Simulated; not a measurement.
# Charge state +2 of P_Ca in CaO (Fm-3m)

One charge state (+2) of a substitutional impurity in CaO (Fm-3m), run in a cell of 54 host atoms with 1 Ca taken out and 1 P put in.

Calculated with an electronic-structure code; plane-wave PAW DFT, r2SCAN; relaxation and single points of a defect supercell at fixed charge in a uniform background.

### 1. The structure

The cell holds 54 atoms: 26 Ca, 27 O and 1 P. Its edges and angles: a = 10.173 Å, b = 10.173 Å, c = 10.173 Å, α = 60.0°, β = 60.0°, γ = 60.0°. It derives from CaO (space group Fm-3m). Nearest the centre at fractional (0.667, 0.667, 0.333): P51 at 0.00 Å, O28 at 2.40 Å, O44 at 2.40 Å, O32 at 2.40 Å, O34 at 2.40 Å, O46 at 2.40 Å, O50 at 2.40 Å, Ca21 at 3.39 Å. The cell carries charge +2.

Known beforehand: the electronic dielectric constant, 3.85, and the static one, 16.67, computed on the host (DFPT, PBEsol, on the r2SCAN cell), and a cell off the functional's own equilibrium shifts the ionic part.

The cell's shortest repeat is 10.2 Å.

The run is spin-polarised, with the moment locked to 1 μB.

### 2. Relaxation, r2SCAN

Each atom starts 0.05 Å or so off its site in a random direction: a symmetric start keeps its symmetry, and would miss off-centre moves and Jahn–Teller distortions. Forces are taken at one point at (¼, ¼, ¼). The cell holds 2 electrons fewer than the neutral one, with a uniform background that keeps it neutral on the whole. The electron count is odd, so at least one spin is unpaired; this run locks the moment at 1 μB.

qp2_M1.relax/input.yaml reads:

```yaml
crystal:
  lattice:
    - [0.0, 7.19307716, 7.19307716]
    - [7.19307716, 0.0, 7.19307716]
    - [7.19307716, 7.19307716, 0.0]
  atoms:
    - { symbol: Ca, position: [0.0, 0.0, 0.0] }
    - { symbol: O, position: [0.16666667, 0.16666667, 0.16666667] }
    - { symbol: Ca, position: [0.0, 0.0, 0.33333333] }
    - { symbol: O, position: [0.16666667, 0.16666667, 0.5] }
    - { symbol: Ca, position: [0.0, 0.0, 0.66666667] }
    - { symbol: O, position: [0.16666667, 0.16666667, 0.83333333] }
    - { symbol: Ca, position: [0.0, 0.33333333, 0.0] }
    - { symbol: O, position: [0.16666667, 0.5, 0.16666667] }
    - { symbol: Ca, position: [0.0, 0.33333333, 0.33333333] }
    - { symbol: O, position: [0.16666667, 0.5, 0.5] }
    - { symbol: Ca, position: [0.0, 0.33333333, 0.66666667] }
    - { symbol: O, position: [0.16666667, 0.5, 0.83333333] }
    - { symbol: Ca, position: [0.0, 0.66666667, 0.0] }
    - { symbol: O, position: [0.16666667, 0.83333333, 0.16666667] }
    - { symbol: Ca, position: [0.0, 0.66666667, 0.33333333] }
    - { symbol: O, position: [0.16666667, 0.83333333, 0.5] }
    - { symbol: Ca, position: [0.0, 0.66666667, 0.66666667] }
    - { symbol: O, position: [0.16666667, 0.83333333, 0.83333333] }
    - { symbol: Ca, position: [0.33333333, 0.0, 0.0] }
    - { symbol: O, position: [0.5, 0.16666667, 0.16666667] }
    - { symbol: Ca, position: [0.33333333, 0.0, 0.33333333] }
    - { symbol: O, position: [0.5, 0.16666667, 0.5] }
    - { symbol: Ca, position: [0.33333333, 0.0, 0.66666667] }
    - { symbol: O, position: [0.5, 0.16666667, 0.83333333] }
    - { symbol: Ca, position: [0.33333333, 0.33333333, 0.0] }
    - { symbol: O, position: [0.5, 0.5, 0.16666667] }
    - { symbol: Ca, position: [0.33333333, 0.33333333, 0.33333333] }
    - { symbol: O, position: [0.5, 0.5, 0.5] }
    - { symbol: Ca, position: [0.33333333, 0.33333333, 0.66666667] }
    - { symbol: O, position: [0.5, 0.5, 0.83333333] }
    - { symbol: Ca, position: [0.33333333, 0.66666667, 0.0] }
    - { symbol: O, position: [0.5, 0.83333333, 0.16666667] }
    - { symbol: Ca, position: [0.33333333, 0.66666667, 0.33333333] }
    - { symbol: O, position: [0.5, 0.83333333, 0.5] }
    - { symbol: Ca, position: [0.33333333, 0.66666667, 0.66666667] }
    - { symbol: O, position: [0.5, 0.83333333, 0.83333333] }
    - { symbol: Ca, position: [0.66666667, 0.0, 0.0] }
    - { symbol: O, position: [0.83333333, 0.16666667, 0.16666667] }
    - { symbol: Ca, position: [0.66666667, 0.0, 0.33333333] }
    - { symbol: O, position: [0.83333333, 0.16666667, 0.5] }
    - { symbol: Ca, position: [0.66666667, 0.0, 0.66666667] }
    - { symbol: O, position: [0.83333333, 0.16666667, 0.83333333] }
    - { symbol: Ca, position: [0.66666667, 0.33333333, 0.0] }
    - { symbol: O, position: [0.83333333, 0.5, 0.16666667] }
    - { symbol: Ca, position: [0.66666667, 0.33333333, 0.33333333] }
    - { symbol: O, position: [0.83333333, 0.5, 0.5] }
    - { symbol: Ca, position: [0.66666667, 0.33333333, 0.66666667] }
    - { symbol: O, position: [0.83333333, 0.5, 0.83333333] }
    - { symbol: Ca, position: [0.66666667, 0.66666667, 0.0] }
    - { symbol: O, position: [0.83333333, 0.83333333, 0.16666667] }
    - { symbol: P, position: [0.66666667, 0.66666667, 0.33333333] }
    - { symbol: O, position: [0.83333333, 0.83333333, 0.5] }
    - { symbol: Ca, position: [0.66666667, 0.66666667, 0.66666667] }
    - { symbol: O, position: [0.83333333, 0.83333333, 0.83333333] }
  host:
    repeats: [3, 3, 3]
    atoms:
      - { symbol: Ca, position: [0.0, 0.0, 0.0] }
      - { symbol: O, position: [0.5, 0.5, 0.5] }
total_charge: 2
basis:
  ecutwfc: 500
  xc_grid: 2
hamiltonian:
  xc: r2scan
  pseudopotentials: { kind: paw, paw: { folder: soft_1 } }
kpoints:
  mp_grid: { grid: [1, 1, 1], shift: [0.25, 0.25, 0.25] }
magnetization:
  spin_polarized: true
  initial_magnetization: 1
  spin_locking: { lock_magnetization: hard }
scf:
  occupations: { method: fixed }
  max_iter: 100
output:
  forces: true
  charged_corrections:
    epsilon: 3.85
    static_epsilon: 16.67
    defect_position: [0.666667, 0.666667, 0.333333]
relax:
  f_tol: 0.02
  max_steps: 80
  random_displacement: { amplitude: 0.05, seed: 7105 }
checkpoint:
  write: "../qp2_M1.relax.run"
  compress: false
  write_wavefunctions: true
  write_every: 100000
```

The run is started by

```
$ dft run input.yaml --threads 4 --pin off --max-ram 15073MiB --backend cpu --events-out ev --progress --plain --runs-dir out
```

Numbers of over 12 decimals in the logs are rounded to 6 here.

Output:

```text
[... repeated set-up lines and file paths are left out, and long positions are rounded to six places ...]
Warning: This run holds its total moment fixed (magnetization.spin_locking.lock_magnetization: hard) and mixes its density by anderson or broyden (scf.mixing.algorithm, typed or taken by auto). [...]
Engine: dft, aarch64-unknown-linux-gnu
Pseudopotentials: kind: paw
Pseudopotential: Ca, paw, valence charge 10, recommended cutoff 500 eV (meta_gga), soft_1/Ca.paw
Pseudopotential: O, paw, valence charge 6, recommended cutoff 500 eV (meta_gga), soft_1/O.paw
Pseudopotential: P, paw, valence charge 5, recommended cutoff 500 eV (meta_gga), soft_1/P.paw
Functional definition: r2SCAN
  parameter k0 = 0.174
  parameter k1 = 0.065
  parameter a1 = 4.9479
  exchange = r2scan_x(k0 = k0, k1 = k1, a1 = a1)
  correlation = r2scan_c
Crystal: 54 atoms, lattice volume = 744.345 Å³
Basis set: ecut = 500 eV, 18883 PW (Γ), exchange–correlation on 150×150×150 points (8 copies of the dense FFT grid, shifted against one another)
Bands: 267, of which v1, the nominal top of the filled ones, is band 213 counted from 1 (212 counted from 0)
Symmetry: 1 space group operations
k-points: 1
Non-local potential: Ca, projectors of the file, l = 0: 3, l = 1: 2, l = 2: 2
Non-local potential: O, projectors of the file, l = 0: 2, l = 1: 2, l = 2: 1
Non-local potential: P, projectors of the file, l = 0: 2, l = 1: 2, l = 2: 1
PAW form: soft (Blöchl's): semilocal exchange-correlation on the pseudo side does not see the compensation charge
PAW frozen core: Ca, regenerated for the run's functional (the file was generated under x = pbe(κ = 0.804, μ = 0.219515), c = pbe(β = 0.066725))
PAW frozen core: O, regenerated for the run's functional (the file was generated under x = pbe(κ = 0.804, μ = 0.219515), c = pbe(β = 0.066725))
PAW frozen core: P, regenerated for the run's functional (the file was generated under x = pbe(κ = 0.804, μ = 0.219515), c = pbe(β = 0.066725))
PAW one-centre angular grid: Ca, 302 points (default); XC on 160 Gauss nodes
PAW one-centre angular grid: O, 302 points (default); XC on 160 Gauss nodes
PAW one-centre angular grid: P, 302 points (default); XC on 160 Gauss nodes
Initial density: superposition of atomic densities (chi_scale 0.1, normalization cell, long waves kept (reshape's long-wave potential 0.28 eV rms))
Starting moments: Σ|m| = 1 μB on 54 of 54 sites
Initial wavefunctions: pseudopotential atomic-orbital guess
Functional: x = r2scan, c = r2scan; τ floored in thin density (d = 2e-4 eV/Å³)
SCF iter   1: F=—  HF=-63604.362111 eV  |F-HF|=—  |Δ(HF+E_count)|=         —  Δρ=4.63e-2 (↑4.32e-2 ↓4.63e-2)  dr2=9.42e1  dr2_τ=3.93e-1  dr2_m=7.75e-2  M=1.000 μB ∫|m|=1.057 μB  β_m=1.20  ethr=3.10e-3  ⟨swp⟩=9.0  Hψ=1664  notcnv=0  defer=108
preconditioner: auto → Resta (q_TF=auto, 2.485 Å⁻¹)  ε∞=3.1  [insulator: Δε(μ)=1.190 eV  Ē_g=18.231 eV  n_scr=180 (ndim 8)  ℏωp=26.3 eV  f_vac=0.000  ε∞_Penn≈3.1]
spin=Collinear: Resta preconditioning applied to the charge; magnetization (m = ρ↑ − ρ↓) channel mixes plain (no charge-response kernel on spin).
SCF iter   2: F=—  HF=-63590.290987 eV  |F-HF|=—  |Δ(HF+E_count)|=    1.41e1  Δρ=2.21e-2 (↑2.21e-2 ↓2.19e-2)  dr2=2.73e1  dr2_τ=2.02e-1  dr2_m=6.78e-3  M=1.000 μB ∫|m|=1.108 μB  β_m=1.20  ethr=3.10e-3  ⟨swp⟩=5.5  Hψ=1185  notcnv=0  defer=106  κ⁻¹=1.0e0(r=1)
SCF iter   3: F=—  HF=-63585.470734 eV  |F-HF|=—  |Δ(HF+E_count)|=    4.82e0  Δρ=1.21e-2 (↑1.21e-2 ↓1.19e-2)  dr2=5.77e0  dr2_τ=6.76e-2  dr2_m=5.47e-3  M=1.000 μB ∫|m|=1.154 μB  β_m=1.20  ethr=3.10e-3  ⟨swp⟩=6.0  Hψ=998  notcnv=0  defer=102  κ⁻¹=1.1e-1(r=2)
SCF iter   4: F=—  HF=-63586.211778 eV  |F-HF|=—  |Δ(HF+E_count)|=   7.41e-1  Δρ=1.07e-2 (↑6.83e-3 ↓1.07e-2)  dr2=2.09e0  dr2_τ=3.65e-2  dr2_m=1.57e-1  M=1.000 μB ∫|m|=1.400 μB  β_m=1.20  ethr=1.36e-3  ⟨swp⟩=3.0  Hψ=741  notcnv=0  defer=105  κ⁻¹=3.2e-2(r=3)
SCF iter   5: F=—  HF=-63586.235316 eV  |F-HF|=—  |Δ(HF+E_count)|=   2.35e-2  Δρ=6.71e-3 (↑5.59e-3 ↓6.71e-3)  dr2=1.18e0  dr2_τ=1.41e-2  dr2_m=1.74e-2  M=1.000 μB ∫|m|=1.349 μB  β_m=1.20  ethr=4.92e-4  ⟨swp⟩=2.0  Hψ=678  notcnv=0  defer=103  κ⁻¹=3.4e-3(r=4)
SCF iter   6: F=—  HF=-63586.361151 eV  |F-HF|=—  |Δ(HF+E_count)|=   1.26e-1  Δρ=3.03e-3 (↑2.76e-3 ↓3.03e-3)  dr2=1.85e-1  dr2_τ=3.84e-3  dr2_m=4.75e-3  M=1.000 μB ∫|m|=1.301 μB  β_m=1.20  ethr=2.77e-4  ⟨swp⟩=3.0  Hψ=771  notcnv=0  defer=105  κ⁻¹=8.6e-4(r=5)
SCF iter   7: F=—  HF=-63586.409657 eV  |F-HF|=—  |Δ(HF+E_count)|=   4.85e-2  Δρ=1.72e-3 (↑1.44e-3 ↓1.72e-3)  dr2=4.03e-2  dr2_τ=9.47e-4  dr2_m=3.77e-3  M=1.000 μB ∫|m|=1.276 μB  β_m=1.20  ethr=4.35e-5  ⟨swp⟩=2.5  Hψ=866  notcnv=0  defer=105  κ⁻¹=6.3e-4(r=6)
SCF iter   8: F=—  HF=-63586.420821 eV  |F-HF|=—  |Δ(HF+E_count)|=   1.12e-2  Δρ=7.87e-4 (↑7.87e-4 ↓7.60e-4)  dr2=1.04e-2  dr2_τ=2.57e-4  dr2_m=3.62e-5  M=1.000 μB ∫|m|=1.264 μB  β_m=1.20  ethr=9.49e-6  ⟨swp⟩=3.0  Hψ=656  notcnv=0  defer=105  κ⁻¹=1.9e-4(r=7)
SCF iter   9: F=—  HF=-63586.424277 eV  |F-HF|=—  |Δ(HF+E_count)|=   3.46e-3  Δρ=4.68e-4 (↑3.11e-4 ↓4.68e-4)  dr2=3.11e-3  dr2_τ=7.13e-5  dr2_m=2.27e-4  M=1.000 μB ∫|m|=1.260 μB  β_m=1.20  ethr=2.46e-6  ⟨swp⟩=2.0  Hψ=631  notcnv=0  defer=105  κ⁻¹=2.8e-5(r=8)
SCF iter  10: F=—  HF=-63586.426287 eV  |F-HF|=—  |Δ(HF+E_count)|=   2.01e-3  Δρ=2.80e-4 (↑1.63e-4 ↓2.80e-4)  dr2=9.32e-4  dr2_τ=2.54e-5  dr2_m=1.27e-4  M=1.000 μB ∫|m|=1.258 μB  β_m=1.20  ethr=7.31e-7  ⟨swp⟩=2.0  Hψ=621  notcnv=0  defer=105  κ⁻¹=4.0e-5(r=8)
SCF iter  11: F=—  HF=-63586.426525 eV  |F-HF|=—  |Δ(HF+E_count)|=   2.38e-4  Δρ=1.04e-4 (↑8.67e-5 ↓1.04e-4)  dr2=1.47e-4  dr2_τ=4.98e-6  dr2_m=9.61e-6  M=1.000 μB ∫|m|=1.256 μB  β_m=1.20  ethr=2.19e-7  ⟨swp⟩=2.0  Hψ=627  notcnv=0  defer=105  κ⁻¹=1.3e-5(r=8)
SCF iter  12: F=—  HF=-63586.426587 eV  |F-HF|=—  |Δ(HF+E_count)|=   6.17e-5  Δρ=6.18e-5 (↑5.37e-5 ↓6.18e-5)  dr2=4.33e-5  dr2_τ=1.69e-6  dr2_m=1.48e-6  M=1.000 μB ∫|m|=1.255 μB  β_m=1.20  ethr=3.46e-8  ⟨swp⟩=2.0  Hψ=626  notcnv=0  defer=105  κ⁻¹=1.6e-5(r=8)
SCF iter  13: F=—  HF=-63586.426606 eV  |F-HF|=—  |Δ(HF+E_count)|=   1.94e-5  Δρ=3.72e-5 (↑3.40e-5 ↓3.72e-5)  dr2=1.51e-5  dr2_τ=5.73e-7  dr2_m=2.60e-7  M=1.000 μB ∫|m|=1.254 μB  β_m=1.20  ethr=1.02e-8  ⟨swp⟩=2.5  Hψ=647  notcnv=0  defer=105  κ⁻¹=1.1e-5(r=8)
SCF iter  14: F=—  HF=-63586.426616 eV  |F-HF|=—  |Δ(HF+E_count)|=   9.67e-6  Δρ=1.58e-5 (↑1.06e-5 ↓1.58e-5)  dr2=2.94e-6  dr2_τ=4.37e-8  dr2_m=1.26e-7  M=1.000 μB ∫|m|=1.254 μB  β_m=1.20  ethr=2.35e-9  ⟨swp⟩=3.5  Hψ=1358  notcnv=0  κ⁻¹=1.3e-5(r=8)
[...]
relax step  10: F+E_penalty+E_count = -63591.43839532 eV  Δ(F+E_penalty+E_count) = -8.307e-3 eV  max|allowed force component| = 4.342e-2 eV/Å  Δτ_max = 0.0186 Å  (7 SCF iters, dr2 threshold 3.46e-6 eV, accepted)
SCF iter   1: F=—  HF=-63591.436726 eV  |F-HF|=—  |Δ(HF+E_count)|=         —  Δρ=8.42e-5 (↑8.42e-5 ↓8.20e-5)  dr2=1.75e-4  dr2_τ=3.68e-4  dr2_m=9.05e-6  M=1.000 μB ∫|m|=1.131 μB  β_m=1.20  ethr=3.15e-7  ⟨swp⟩=5.0  Hψ=1283  notcnv=0  defer=105
SCF iter   2: F=—  HF=-63591.437138 eV  |F-HF|=—  |Δ(HF+E_count)|=   4.12e-4  Δρ=5.26e-5 (↑5.17e-5 ↓5.26e-5)  dr2=8.53e-5  dr2_τ=1.07e-6  dr2_m=1.05e-7  M=1.000 μB ∫|m|=1.131 μB  β_m=1.20  ethr=4.13e-8  ⟨swp⟩=2.5  Hψ=987  notcnv=0  defer=105  κ⁻¹=1.0e0(r=1)
SCF iter   3: F=—  HF=-63591.438550 eV  |F-HF|=—  |Δ(HF+E_count)|=   1.41e-3  Δρ=3.00e-5 (↑3.00e-5 ↓2.97e-5)  dr2=2.62e-5  dr2_τ=3.39e-7  dr2_m=2.91e-8  M=1.000 μB ∫|m|=1.130 μB  β_m=1.20  ethr=2.01e-8  ⟨swp⟩=2.0  Hψ=725  notcnv=0  defer=105  κ⁻¹=4.6e-2(r=2)
SCF iter   4: F=—  HF=-63591.438548 eV  |F-HF|=—  |Δ(HF+E_count)|=   2.08e-6  Δρ=1.04e-5 (↑1.02e-5 ↓1.04e-5)  dr2=2.23e-6  dr2_τ=5.49e-8  dr2_m=1.02e-8  M=1.000 μB ∫|m|=1.130 μB  β_m=1.20  ethr=6.16e-9  ⟨swp⟩=2.5  Hψ=810  notcnv=0  defer=105  κ⁻¹=2.4e-3(r=3)
SCF iter   5: F=—  HF=-63591.438548 eV  |F-HF|=—  |Δ(HF+E_count)|=   2.74e-7  Δρ=5.53e-6 (↑5.51e-6 ↓5.53e-6)  dr2=6.35e-7  dr2_τ=1.50e-8  dr2_m=2.79e-9  M=1.000 μB ∫|m|=1.130 μB  β_m=1.20  ethr=5.25e-10  ⟨swp⟩=2.0  Hψ=807  notcnv=0  defer=105  κ⁻¹=6.3e-4(r=4)
SCF iter   6: F=—  HF=-63591.438548 eV  |F-HF|=—  |Δ(HF+E_count)|=   9.23e-8  Δρ=1.96e-6 (↑1.96e-6 ↓1.89e-6)  dr2=6.95e-8  dr2_τ=1.98e-9  dr2_m=1.58e-9  M=1.000 μB ∫|m|=1.130 μB  β_m=1.20  ethr=2.35e-11  ⟨swp⟩=3.0  Hψ=1928  notcnv=0  κ⁻¹=1.6e-4(r=5)
SCF iter   7: F=-63591.438548 eV  HF=-63591.438548 eV  |F-HF|=7.09e-9  |Δ(HF+E_count)|=   3.19e-8  Δρ=1.18e-6 (↑1.16e-6 ↓1.18e-6)  dr2=2.09e-8  dr2_τ=5.95e-10  dr2_m=8.08e-11  M=1.000 μB ∫|m|=1.130 μB  ethr=1.64e-11  ⟨swp⟩=3.5  Hψ=1236  notcnv=0
SCF 11 converged in 7 iterations: F = -63591.438548 eV  dr2 = 2.09e-8
relax step  11: F+E_penalty+E_count = -63591.43854791 eV  Δ(F+E_penalty+E_count) = -1.526e-4 eV  max|allowed force component| = 1.772e-2 eV/Å  Δτ_max = 0.0028 Å  (7 SCF iters, accepted)
NSCF: frozen V_eff on 1 k-points
the band table was solved once a step of the walk had ended and its energy, with any forces and stress, was formed, with the checks that follow a solve (2474 applications of the Hamiltonian). They found nothing against the state; [...]
iter 1 solved again at ethr=4.92e-12 eV; its pass at ethr=3.10e-3 eV (dr2=2.09e-8 eV) is discarded
SCF iter   1: F=—  HF=-63591.438548 eV  |F-HF|=—  |Δ(HF+E_count)|=         —  Δρ=1.18e-6 (↑1.16e-6 ↓1.18e-6)  dr2=2.09e-8  dr2_τ=5.94e-10  dr2_m=8.17e-11  M=1.000 μB ∫|m|=1.130 μB  β_m=1.20  ethr=4.92e-12  ⟨swp⟩=1.0  Hψ=1490  notcnv=0
SCF iter   2: F=-63591.438548 eV  HF=-63591.438548 eV  |F-HF|=5.50e-9  |Δ(HF+E_count)|=   4.01e-9  Δρ=8.54e-7 (↑8.52e-7 ↓8.54e-7)  dr2=1.13e-8  dr2_τ=3.16e-10  dr2_m=3.94e-12  M=1.000 μB ∫|m|=1.130 μB  ethr=4.91e-12  ⟨swp⟩=2.5  Hψ=936  notcnv=0
SCF 12 converged in 2 iterations: F = -63591.438548 eV  dr2 = 1.13e-8
NSCF: frozen V_eff on 1 k-points
the band table was solved once a step of the walk had ended and its energy, with any forces and stress, was formed, with the checks that follow a solve (1750 applications of the Hamiltonian). They found nothing against the state; [...]
SCF converged after 2 iterations
Stability not checked: this state was not tested for a lower state beside it, because the mixer in use, unlike msr1, does not test its closes by its own steps (another_mixer; see scf.mixing.algorithm and scf.lower_state_search)
Magnetization: 1.0000 μB (213.0000 up, 212.0000 down)
Absolute magnetization: 1.1363 μB (∫|ρ↑−ρ↓|, with the PAW one-centre terms)
Spin contamination: 0.0045 ħ² per cell (⟨S²⟩ above its minimum at these occupations)
Per-site moments (μB) at R_I (Å): [(0.0023205, 0.937263), (0.000610333, 0.936415), (-1.8015540944308677e-5, 0.987517), [... 51 left out ...]
Free energy (F): -63591.438548 eV
Harris-Foulkes:  -63591.438548 eV  (|F-HF|=5.50e-9)
Internal energy: -63591.438548 eV  (E = F + TS)
E sigma→0 (E₀):  -63591.438548 eV
Fermi energy:    7.997067 (↑ 7.997067, ↓ 7.335875) eV
--- Per-component energies (eV) ---
  E_band       = -2991.037132
  E_kinetic    = 11317.830548
  E_local      = -23955.799473  (includes V_loc(G=0)·N_el)
  E_nonlocal   = 3750.923000
  E_hartree    = 8008.598314
  E_xc         = -5328.224172
  E_vxc        = -7558.540743  (∫ρ·V_xc dr)
  E_paw        = -27659.130919  (= ΣΔE_a)
  E_vpaw       = -3027.641531  (= ΣTr[D̂ρ^β])
  E_aug_tail   = 0.007226  (compensation charges beyond the density's cutoff)
  E_vtau       = 464.987217  (kinetic-family band-sum trace: ∫τ·v_τ [+ j·A + Jᵃ·Aᵃ] dr)
  E_ewald      = -29718.952516
  E_core_change = -6.690557  (= ΣΔE_core)
  E_smearing   = -0.000000  (= −TS)
  E_closure    = -0.000000  (closes the sum)
  E_deformation_potential = 38.126406  (in the stress; not in F)
  Σ components = -63591.438548   (vs F -63591.438548, Δ=0.00e0)
--- Forces (eV/Å), atoms counted from 1 ---
  atom   1  Ca    -0.00030230     0.00063526    -0.00080739
  atom   2  O      0.00021810    -0.00043181    -0.00005996
  [... 25 atoms left out ...]
  atom  28  O     -0.00238403     0.00307471    -0.00953618
  [... 3 atoms left out ...]
  atom  32  O     -0.00022495    -0.00048948    -0.00019148
  atom  33  Ca     0.00077735    -0.00185708     0.00012463
  atom  34  O      0.00026078     0.00029387     0.00033762
  atom  35  Ca     0.00155918    -0.00060608     0.00051987
  [... 8 atoms left out ...]
  atom  44  O     -0.01133932     0.00419083    -0.00203492
  atom  45  Ca    -0.00036148     0.00093774    -0.00044334
  atom  46  O     -0.00382990     0.00995637    -0.00274008
  [... 3 atoms left out ...]
  atom  50  O     -0.00011758     0.00008815     0.00003085
  atom  51  P      0.01633435    -0.01735051     0.01550333
  [... 3 atoms left out ...]
  max |Σ_I F_I| component: 1.87e-2 eV/Å
--- Charged-cell corrections in eV (Makov–Payne, q = +2.000 e, ε = 16.670) ---
  F (periodic)     = -63591.438548  (uncorrected; the corrections below are reported, never added to it)
  E_corr1          = +0.550589  (monopole, q²α_M/2εL)
  F Makov-Payne    = -63590.887959  (F + E_corr1; no measured alignment; for a localised charge, not one spread in a band: unchecked)
  no potential alignment in this run, which stands beside a crystal: run the host's input off dft write-host-input, and read the two finished runs by dft place-levels (neither reads a slab, a wire or a sheet, whose cell leaves a vacuum)
--- Band table (eV) ---
  k-point 0 ↑: bands = ["-31.8770", "-31.8389", "-31.8355", "-31.7591", [... 259 left out ...] "15.7191", "15.7528", "15.8034", "15.8206"]
  k-point 0 ↓: bands = ["-31.8761", "-31.8380", "-31.8346", "-31.7581", [... 259 left out ...] "15.7322", "15.7716", "15.8100", "15.8370"]
--- Relaxed structure (11 steps of the walk, 11 accepted, 0 SCFs on fresh bases) ---
  F+E_penalty+E_count = -63591.43854791 eV   max|allowed force component| = 1.772e-2 eV/Å
  atoms:
    - { symbol: Ca, position: [0.000684, 0.001442, -0.000785] }
    - { symbol: O, position: [0.161439, 0.171122, 0.165656] }
    [... 25 atoms left out ...]
    - { symbol: O, position: [0.546639, 0.527072, 0.463640] }
    [... 3 atoms left out ...]
    - { symbol: O, position: [0.490468, 0.839943, 0.157298] }
    - { symbol: Ca, position: [0.332595, 0.673802, 0.325277] }
    - { symbol: O, position: [0.490517, 0.840027, 0.513051] }
    - { symbol: Ca, position: [0.332635, 0.673723, 0.669035] }
    [... 8 atoms left out ...]
    - { symbol: O, position: [0.796751, 0.527111, 0.213497] }
    - { symbol: Ca, position: [0.667158, 0.317534, 0.333982] }
    - { symbol: O, position: [0.796710, 0.526949, 0.463577] }
    [... 3 atoms left out ...]
    - { symbol: O, position: [0.846224, 0.840059, 0.157333] }
    - { symbol: P, position: [0.688179, 0.602549, 0.355056] }
    [... 3 atoms left out ...]
```

Run time: 7.3 min. Hardware: 4 threads of Arm Neoverse V1, shared host; peak memory 3.2 GiB; 29 min of CPU time.

Relaxation path:

```tsv
step	energy less that of the first step (eV)	largest force component (eV/Å)
1	0.0000	1.2760
2	-1.2209	1.5080
3	-2.3783	0.7713
4	-2.9830	0.6278
5	-3.1452	0.9264
6	-3.6128	1.1186
7	-4.0734	0.9008
8	-4.6474	1.0717
9	-5.0035	0.2354
10	-5.0118	0.0434
11	-5.0119	0.0177
```

The atoms that moved most (Å, from the sites as typed, ahead of the random displacement, the mean shift of all atoms taken out):

```tsv
atom	dx	dy	dz	length
O44	0.531	0.069	-0.068	0.540
O28	-0.068	0.069	0.531	0.539
O46	-0.069	-0.530	-0.069	0.539
P51	-0.306	0.306	-0.306	0.530
Ca45	-0.110	0.004	-0.110	0.155
Ca9	-0.109	0.109	-0.005	0.155
Ca47	-0.005	0.109	-0.109	0.154
O50	-0.020	0.021	0.141	0.144
```

The largest force component ends at 0.0177 eV/Å, within the tolerance of 0.02 eV/Å. The energy fell by 5.01 eV, counted from the randomly displaced start.

Neighbours of P51 at the end:

```tsv
atom	distance (Å)
O44	1.597
O28	1.597
O46	1.597
O32	2.873
O34	2.873
O50	2.874
Ca47	3.127
Ca9	3.127
Ca45	3.128
```

Among the atoms that came to bonding distance: O28–P51 1.60 Å (from 2.40); O44–P51 1.60 Å (from 2.40); O46–P51 1.60 Å (from 2.40).

(Continued in part 2 of 2.)

[Logs are printed without paths, hosts, clocks, repeated set-up lines and the standing remarks that a program may print on its own settings, such as how far it seeks lower states.]

[Hosts, paths, dates, database ids (printed as entryN), source tags and the programs' standing remarks are cut or masked in the printed files.]

[A defect's name tells the site on which it was built; relaxed atoms can leave that site.]

[For some hosts the program warned that the k-mesh of the response run may be too coarse for force constants and the static dielectric constant; such warnings are not shown here.]
